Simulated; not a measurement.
**How the geometry moves the gap of SnS (Pnma)**

Aim: gaps of SnS (Pnma) at the database cell and after a full relaxation.

Program: an electronic-structure code. Level of theory: PBE, HSE06 and G0W0, plane waves, PAW. Results are calculated unless marked as measured.

**Experimental background.**

- Gap 1.16 eV: fundamental indirect gap E0 (VBM on Gamma-X to CBM on Gamma-Y); x-polarised optical absorption, Tauc plot; 20 K; bulk crystal (exfoliated Bridgman single crystal, intrinsic p-type) (“Linear dichroism of the optical properties of SnS and SnSe van der Waals crystals”, 2024, arxiv:2409.17412).

- Gap 1.39 eV: fundamental direct gap E0 on the Gamma-X line (zigzag direction), approximate; spectroscopic ellipsometry; 27 K; bulk crystal (single crystal, temperature-gradient growth) (“Anisotropic Behavior of Excitons in Single Crystal alpha-SnS”, 2020, arxiv:2007.03449).

- Gap 1.48 eV: direct optical gap for light polarized along armchair (y), Gamma-Y valley, Tauc plot; polarized reflection/transmission, direct Tauc plot; 300 K; bulk crystal (“Accessing valley degree of freedom in bulk Tin(II) sulfide at room temperature”, 2018, pmc:5899090).

- Gap 1.05 eV: indirect optical gap; diffuse reflectance UV-Vis spectroscopy; ceramic (sintered textured pellet) (“Topotactic anion-exchange in thermoelectric nanostructured layered tin chalcogenides with reduced selenium content”, 2018, pmc:5939836).

- Gap 1.07 eV: experimental band gap of bulk SnS, quoted; ceramic (bulk SnS from earlier work) (quoted in “Enhanced Thermoelectric Performance of Tin(II) Sulfide Thin Films Prepared by Aerosol Assisted Chemical Vapor Deposition”, 2023, pmc:10131136).

This is a selection; 5 further reports are not listed.

Report form: the programs' logs are mostly left out.

## 1. Starting point

It takes space group Pnma (No. 62, orthorhombic). Conventional cell: a = 11.200 Å, b = 3.987 Å, c = 4.334 Å, α = 90.00°, β = 90.00°, γ = 90.00°. Sn has 3 S at 2.63 to 2.67 Å nearest. Nearest to S lie 3 Sn at 2.63 to 2.67 Å. Farther neighbours and most contacts between anions are not listed.

The cell and positions come from the Crystallography Open Database and are kept as given unless a step says otherwise. The default PAW set here is soft_2. Its files were made with PBE.

## 2. PBE bands at the given cell

Levels along a band path, at the cheap level, show where the edges lie and whether the meshes to come will hold them.

This step: DFT, PBE, plane waves, PAW.

input.yaml reads:

```yaml
crystal:
  lattice:
    - [11.2, 0.0, 0.0]
    - [0.0, 3.987, 0.0]
    - [0.0, 0.0, 4.334]
  atoms:
    - { symbol: Sn, position: [0.1194, 0.25, 0.1198] }
    - { symbol: Sn, position: [0.3806, 0.75, 0.6198] }
    - { symbol: Sn, position: [0.6194, 0.25, 0.3802] }
    - { symbol: Sn, position: [0.8806, 0.75, 0.8802] }
    - { symbol: S, position: [0.8508, 0.25, 0.4793] }
    - { symbol: S, position: [0.6492, 0.75, 0.9793] }
    - { symbol: S, position: [0.3508, 0.25, 0.0207] }
    - { symbol: S, position: [0.1492, 0.75, 0.5207] }
kpoints:
  mp_grid: { grid: [2, 6, 6] }
  band_path:
    path:
      - [[0.0, 0.0, 0.0], [0.5, 0.0, 0.0], [0.5, 0.5, 0.0], [0.0, 0.5, 0.0], [0.0, 0.0, 0.0], [0.0, 0.0, 0.5], [0.5, 0.0, 0.5], [0.5, 0.5, 0.5], [0.0, 0.5, 0.5], [0.0, 0.0, 0.5]]
      - [[0.5, 0.0, 0.0], [0.5, 0.0, 0.5]]
      - [[0.0, 0.5, 0.0], [0.0, 0.5, 0.5]]
      - [[0.5, 0.5, 0.0], [0.5, 0.5, 0.5]]
    npoints: 10
hamiltonian:
  xc: pbe
scf:
  occupations: { method: fermi_dirac, width: 0.02 }
  n_extra_bands: 6
output:
  eigenvalues: true
  write_density: true
  write_potential: true
  elf: true
  volumetric_format: npy
```

Started as:

```bash
$ dft run input.yaml --threads 3 --pin off --max-ram 92160MiB --backend cuda --events-out ev --progress --plain --runs-dir out --devices 1 --max-vram 13GiB
```

Run time: 13 s. Hardware: 1 × NVIDIA H100 80GB HBM3 (shared by 6 runs) with 3 threads of AMD EPYC 7R13 (Zen 3), shared host; peak memory 1 GiB.

Numbers from this step:

- filled bands: 40
- gap: 0.7719 eV
- valence top at: k = (0.000, 0.000, 0.450)
- conduction bottom at: k = (0.000, 0.333, 0.000)
- least direct gap: 0.9329 eV

The gap is indirect, with the least direct gap 0.16 eV higher.

## 3. The relaxed cell

Cell and ions were relaxed with PBE-D3(BJ); that run is not shown. It left this cell:

The structure is orthorhombic, space group Pnma (No. 62). The conventional cell has a = 11.192 Å, b = 4.003 Å, c = 4.256 Å, α = 90.00°, β = 90.00°, γ = 90.00°. Nearest to Sn lie 5 S at 2.64 to 3.22 Å. Nearest to S lie 5 Sn at 2.64 to 3.22 Å. Farther neighbours and most contacts between anions are not listed.

## 4. PBE at the relaxed cell

The cell differs from the one that the last finished run ended in (b 3.987 → 4.003 Å, c 4.334 → 4.256 Å; other edges change by under 0.2 %).

input.yaml, the sections that differ from step 2:

```yaml
crystal:
  lattice:
    - [11.1921235084, 0.0, 0.0]
    - [0.0, 4.0034111601, 0.0]
    - [0.0, 0.0, 4.2556741565]
  atoms:
    - { symbol: Sn, position: [0.1188037912, 0.25, 0.1094743768] }
    - { symbol: Sn, position: [0.3811962088, 0.75, 0.6094743768] }
    - { symbol: Sn, position: [0.6188037912, 0.25, 0.3905256232] }
    - { symbol: Sn, position: [0.8811962088, 0.75, 0.8905256232] }
    - { symbol: S, position: [0.8521855501, 0.25, 0.4775288023] }
    - { symbol: S, position: [0.6478144499, 0.75, 0.9775288023] }
    - { symbol: S, position: [0.3521855501, 0.25, 0.0224711977] }
    - { symbol: S, position: [0.1478144499, 0.75, 0.5224711977] }
output:
  eigenvalues: true
# kpoints, hamiltonian, scf: as in step 2
```

It took 15 s on 1 × NVIDIA H100 80GB HBM3 (shared by 6 runs) with 3 threads; peak memory 0.96 GiB.

Numbers from this step:

```yaml
gap: 0.6936 eV
valence_top_at: k = (0.000, 0.000, 0.450)
conduction_bottom_at: k = (0.000, 0.333, 0.000)
least_direct_gap: 0.8186 eV
```

The gap is indirect, with the least direct gap 0.13 eV higher.

## 5. HSE06 at the relaxed cell

HSE06 mixes in a quarter of exact exchange at short range. Exchange couples all pairs of k points, which makes a full band path dear, so levels are read on the mesh and at chosen points.

This step: DFT, HSE06, plane waves, PAW.

input.yaml, the sections that differ from step 4:

```yaml
kpoints:
  mp_grid: { grid: [2, 4, 4] }
  band_path:
    path:
      - [0.0, 0.0, 0.0]
      - [0.5, 0.0, 0.0]
      - [0.5, 0.5, 0.0]
      - [0.0, 0.5, 0.0]
      - [0.0, 0.0, 0.5]
      - [0.5, 0.0, 0.5]
      - [0.5, 0.5, 0.5]
      - [0.0, 0.5, 0.5]
      - [0.0, 0.0, 0.45]
      - [0.0, 0.3333333333, 0.0]
      - [0.0, 0.3, 0.0]
    npoints: 1
hamiltonian:
  xc: hse06
scf:
  occupations: { method: fixed }
  n_extra_bands: 6
# crystal, output: as in step 4
```

It took 49 s on 1 × NVIDIA H100 80GB HBM3 (shared by 6 runs) with 3 threads; peak memory 1.5 GiB; 61 s of CPU time.

Numbers from this step:

```
gap                  : 1.032 eV
valence top at       : k = (0.000, 0.000, 0.450)
conduction bottom at : k = (0.000, 0.333, 0.000)
least direct gap     : 1.254 eV
```

The gap stands +0.34 eV against PBE.

## 6. G0W0 at the relaxed cell

G0W0 replaces the xc potential by the self-energy, built once from these orbitals. Only a window of levels is corrected, while the sums run over the empty bands that the input names.

This step: G0W0 on PBE, plane waves, PAW.

input.yaml, as its differences from that of step 5:

```diff
@@ -16,22 +16,11 @@
   mp_grid: { grid: [2, 4, 4] }
-  band_path:
-    path:
-      - [0.0, 0.0, 0.0]
-      - [0.5, 0.0, 0.0]
-      - [0.5, 0.5, 0.0]
-      - [0.0, 0.5, 0.0]
-      - [0.0, 0.0, 0.5]
-      - [0.5, 0.0, 0.5]
-      - [0.5, 0.5, 0.5]
-      - [0.0, 0.5, 0.5]
-      - [0.0, 0.0, 0.45]
-      - [0.0, 0.3333333333, 0.0]
-      - [0.0, 0.3, 0.0]
-    npoints: 1
 hamiltonian:
-  xc: hse06
+  xc: pbe
 scf:
   occupations: { method: fixed }
-  n_extra_bands: 6
-output:
-  eigenvalues: true
+gw:
+  n_empty_bands: 485
+  ecut_chi: 108
+  qp_bands: [v2, c2]
+  qp_kpoints: band_edges
+  screening: { model: contour_deformation }
```

Elapsed: 31 s, on 1 × NVIDIA H100 80GB HBM3 (shared by 6 runs) with 3 threads; peak memory 2.4 GiB; 40 s of CPU time.

This step gave:

```yaml
bands_summed: 525
rpa_eps_infinity_on_this_mesh_eigenvalues: 13.42, 14.57, 18.95
plane_waves_in_the_screening_matrix: 491
g0w0_gap_on_the_mesh: 1.097 eV
k_of_the_valence_top: -0.5, 0, -0.5
k_of_the_conduction_bottom: 0, 0, 0
starting_gap_on_the_mesh: 0.8291 eV
least_direct_g0w0_gap_on_the_computed_points: 1.660 eV
```

The gap on the mesh goes from 0.83 eV to 1.10 eV, a correction of +0.27 eV. Between the two edge states, bare exchange in place of the xc potential would open the gap by 4.07 eV, and correlation takes back 3.80 eV. The start differs from the 0.69 eV found before because this mesh misses an edge.

## 7. G0W0 at the given cell

input.yaml reads:

```yaml
crystal:
  lattice:
    - [11.2, 0.0, 0.0]
    - [0.0, 3.987, 0.0]
    - [0.0, 0.0, 4.334]
  atoms:
    - { symbol: Sn, position: [0.1194, 0.25, 0.1198] }
    - { symbol: Sn, position: [0.3806, 0.75, 0.6198] }
    - { symbol: Sn, position: [0.6194, 0.25, 0.3802] }
    - { symbol: Sn, position: [0.8806, 0.75, 0.8802] }
    - { symbol: S, position: [0.8508, 0.25, 0.4793] }
    - { symbol: S, position: [0.6492, 0.75, 0.9793] }
    - { symbol: S, position: [0.3508, 0.25, 0.0207] }
    - { symbol: S, position: [0.1492, 0.75, 0.5207] }
kpoints:
  mp_grid: { grid: [2, 4, 4] }
hamiltonian:
  xc: pbe
scf:
  occupations: { method: fixed }
gw:
  n_empty_bands: 493
  ecut_chi: 108
  qp_bands: [v2, c2]
  qp_kpoints: band_edges
  screening: { model: contour_deformation }
```

Run time: 30 s. Hardware: 1 × NVIDIA H100 80GB HBM3 (shared by 6 runs) with 3 threads; peak memory 2.5 GiB.

Numbers from this step:

* bands summed: 533
* RPA ε∞ on this mesh (eigenvalues): 12.52, 13.16, 17.38
* plane waves in the screening matrix: 491
* G0W0 gap on the mesh: 1.282 eV
* k of the valence top: -0.5, 0, -0.5
* k of the conduction bottom: 0, 0, 0
* starting gap on the mesh: 0.9894 eV
* least direct G0W0 gap on the computed points: 1.733 eV

The gap on the mesh goes from 0.99 eV to 1.28 eV, a correction of +0.29 eV. Between the two edge states, bare exchange in place of the xc potential would open the gap by 4.16 eV, and correlation takes back 3.87 eV. The start differs from the 0.77 eV found before because this mesh misses an edge.

## 8. Together

G0W0 rows are gaps on the mesh, lowered by the amount that the mesh misses the start's edges, a rough step that assumes the same correction there.

```csv
level,given cell (eV),relaxed cell (eV),change (eV)
PBE,0.77,0.69,−0.08
HSE06,-,1.03,-
G0W0@PBE,1.06,0.96,−0.10
```

## 9. Outcome

| Quantity | Value |
| --- | --- |
| volume change | −1.5 % |
| PBE, given cell | 0.77 eV |
| PBE, relaxed cell | 0.69 eV |
| HSE06, relaxed cell | 1.03 eV |
| G0W0@PBE, relaxed cell | 0.96 eV |
| G0W0@PBE, given cell | 1.06 eV |
| known limits | not at the basis limit; no spin-orbit coupling; coarse k mesh |

In words: Relaxation changes the volume by −1.5 % and the gap by −0.08 eV (PBE) and −0.10 eV (G0W0@PBE). Against experiment, by G0W0@PBE at the given cell: the gap of 1.06 eV lies −0.10 eV from the measured 1.16 eV (indirect, 20 K, 2024); the gap of 1.06 eV lies +0.01 eV from the measured 1.05 eV (indirect, 2018); the gap of 1.06 eV lies −0.01 eV from the measured 1.07 eV (kind not stated, quoted 2023). The calculation has static nuclei and no excitons; a measured gap holds zero-point and thermal motion, which mostly lowers it. Bands and cutoff are finite, so the gap is not at the basis limit. The miss can reach some tenths of an eV and take either sign; the mesh is an error of its own. The 2×4×4 mesh is coarse for this cell (its supercell is 16 Å along the shortest edge). The RPA ε∞ on it, from the PBE start, is 12.52, 13.16 and 17.38; such meshes misread the long-range screening, most where the gap is narrow. The many-body steps are scalar-relativistic: spin-orbit coupling is not in them.

[Paths, hosts, dates, memory and timing lines, banners, echoed tables and standing remarks are left out of the program output.]

[Logs are printed without paths, hosts, clocks, repeated set-up lines and the standing remarks that a program may print on its own settings, such as how far it seeks lower states.]

[Runs of the session that timed out or met a known fault of the program may be left out.]

[Cells called generated may have been cut or substituted from an entry of the Crystallography Open Database or the Materials Project.]

[Hosts, paths, dates, database ids (printed as entryN), source tags and the programs' standing remarks are cut or masked in the printed files.]
